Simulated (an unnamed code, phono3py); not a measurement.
## Scattering channels in NaCl (Fm-3m), one at a time

The structure is cubic, space group Fm-3m (No. 225). The conventional cell has a = 5.464 Å, b = 5.464 Å, c = 5.464 Å, α = 90.00°, β = 90.00°, γ = 90.00°. Nearest to Na lie 6 Cl at 2.73 Å. Cl has 6 Na at 2.73 Å nearest. Farther neighbours and most contacts between anions are not listed.

| Quantity | Value |
| --- | --- |
| method | DFT LDA, scalar-relativistic, plane waves, PAW; PAW set soft_1; phono3py on the unnamed code's force constants (and 1 further level or step) |
| program | phono3py 4.10.0 and the unnamed code |
| settings of one run | third order supercell 3×3×3, 6×6×6 supercell, pair cutoff 4.014 Å, dipole term on, q-mesh of the transport sums 19×19×19, isotopes natural, solver RTA, delta function tetrahedron |
| cost | 20 runs, 13 min in all on 8 threads of Arm Neoverse V2, shared host (the runs of this entry) |
| notes | The database entry behind the starting cell differs from later determinations by our own check (an axis about 0.4 % short against later determinations). The last step of the mesh series (23 to 29) moves κ at 300 K by -0.7 %, while the coarsest mesh gives 104 % of the densest value. A measured thermal conductivity near room temperature is 7.1 W/m/K (arXiv:1611.05714); the calculated 11.5 W/m/K differs by +62 %. The relaxed cell is 8 % smaller in volume than the database cell, which stiffens most phonons and usually raises κ; no run here tested that. Four-phonon, defect and boundary scattering, which are left out, would lower the calculated value; thermal expansion is left out too. |
| κ at 300 K, RTA, natural isotopes, mesh 19×19×19 | 9.66 W/m/K |
| κ at 300 K, RTA, pure, mesh 19×19×19 | 10.1 W/m/K |
| κ at 300 K, LBTE, mesh 19×19×19 | 11.5 W/m/K |
| κ at 300 K, with coherences, mesh 19×19×19 | 9.79 W/m/K |
| κ at 300 K, no dipole term, mesh 19×19×19 | 9.72 W/m/K |

On these constants κ of NaCl at 300 K is 9.66 W/(m K) in the base run, by relaxation time; smearing and coherences move that between 8.73 and 9.79. The full solution gives 11.5 W/(m K) (phono3py, mesh 19×19×19). On the same constants and mesh the unnamed code's figure, which includes its coherence part, and phono3py's, which doesn't, differ by up to 5.3 %; with phono3py's own coherence part added, which is defined differently, the largest difference is 0.23 %.

[Hosts, paths, dates, database ids (printed as entryN), source tags and the programs' standing remarks are cut or masked in the printed files.]

[A step with changed settings may run another functional than the one named; its input shows which.]
